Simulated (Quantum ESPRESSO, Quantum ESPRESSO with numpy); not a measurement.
# PbS (Galena): |S| of holes against n = N_ionised, fitted and tested on a withheld row

The database entry behind the starting cell differs from later determinations by our own check (about 0.1 % short), so it need not match the best structure at ambient conditions.

System: PbS (Galena), 1 Pb and 1 S in the cell, space group Fm-3m. Cell as run: a = 4.194, b = 4.194, c = 4.194 Å, angles 60.0, 60.0, 60.0°, 2 atoms. From the study “What limits the mobility in PbS (Galena)”.

Method: DFT PBE, scalar-relativistic, plane waves, PseudoDojo norm-conserving pseudopotentials, table sr-pbe-0.4.1-standard (Quantum ESPRESSO 7.5). Settings shared by all rows: cutoff 62 Ry, fixed occupations. The continuum model cannot tell whether a carrier traps itself on a few atoms, as holes do in many halides and oxides. Two models stand side by side: the polaron model dresses the carrier and counts polar modes alone, while the relaxation-time model keeps the bare mass and adds acoustic and impurity scattering, so their mobilities need not agree. Hellwarth's formula also reads low where kT is well under the phonon energy, by about 3kT/2ħω. These are closed-form models on parabolic, isotropic bands, good for trends.

Parabolic valleys; elastic rates added, polar scattering with in-scattering (Rode's ladder).

Computed values, one withheld:

```
n = N_ionised (cm⁻³)  |S| of holes (μV/K)
            1.000e15                  937
            1.000e16                  738
            1.000e17                    ?
            1.000e18                  348
            1.000e19                  173
            1.000e20                   50
```

**Question.** Choose a law, fit it, and give the withheld |S| of holes (n = N_ionised = 1.000e17 cm⁻³).

**Law.** For a non-degenerate semiconductor the Seebeck coefficient moves by (k/e) ln 10 = 198 μV/K for each decade of carriers, a straight line in log10 n. Only rows with |S| over 200 μV/K (a picked bound, near the onset of degeneracy) and past any maximum of |S| are used. In symbols, S = c0 + c1 log10 n, with |S| of holes in μV/K.

**Fit.** Least squares on 3 rows: the means are 16.3333 for log10 n and 674.333 for the value; the sums about the means are Sxx = 4.66667 and Sxy = -915.333. So c1 = Sxy/Sxx = -196.14 and c0 = 674.333 − c1 × 16.3333 = 3878.

```
n = N_ionised (cm⁻³)  log10 n  computed    fit  computed − fit
            1.000e15       15       937  935.9             1.1
            1.000e16       16       738  739.8            -1.8
            1.000e18       18       348  347.5             0.5
```

The slope is -196 μV/K a decade, 99 % of the non-degenerate 198.

**Prediction.** At n = N_ionised = 1.000e17 cm⁻³, log10 n = 17, so the law predicts 543.6 μV/K. The computed value is 541 μV/K, 2.6 below the prediction (0.5 % of it). The row lies between fitted rows, so this is an interpolation.

Measured cost of this study's runs, whether or not they are used above (PBE, PbS, 2 atoms, cutoff 62 Ry), on shared hosts:

| program | run | k-mesh | dense mesh | hardware | runs | wall time |
| --- | --- | --- | --- | --- | --- | --- |
| Quantum ESPRESSO's pw.x | SCF | 6×6×6 | – | 4 MPI ranks of Arm Neoverse V2 | 1 | 3.2 s |
| Quantum ESPRESSO's pw.x | SCF | 10×10×10 | – | 4 MPI ranks of Arm Neoverse V2 | 1 | 8.3 s |
| Quantum ESPRESSO's pw.x | states at fixed density | 20×20×20 | 20×20×20 | 4 MPI ranks of Arm Neoverse V2 | 1 | 27 s |
| Quantum ESPRESSO's pw.x | bands at fixed density | – | – | 4 MPI ranks of Arm Neoverse V2 | 7 | 1.4 to 14 s each |
| Quantum ESPRESSO's pw.x | SCF | 8×8×8 | – | 4 MPI ranks of Arm Neoverse V2 | 6 | 5.6 to 14 s each |
| Quantum ESPRESSO's ph.x | phonons by linear response | 10×10×10 | – | 4 MPI ranks of Arm Neoverse V2 | 1 | 2.4 min |
| Quantum ESPRESSO's dynmat.x | zone-centre modes, IR and Raman | 10×10×10 | – | 1 thread of Arm Neoverse V2 | 2 | 0.45 s each |

Each time is that of one step. Some steps read the files of earlier runs, which need not all be listed here.

[Launcher and loader lines and one remark on files are left out of these logs.]

[Logs are printed without paths, hosts, clocks, repeated set-up lines and the standing remarks that a program may print on its own settings, such as how far it seeks lower states.]

[Hosts, paths, dates, database ids (printed as entryN), source tags and the programs' standing remarks are cut or masked in the printed files.]
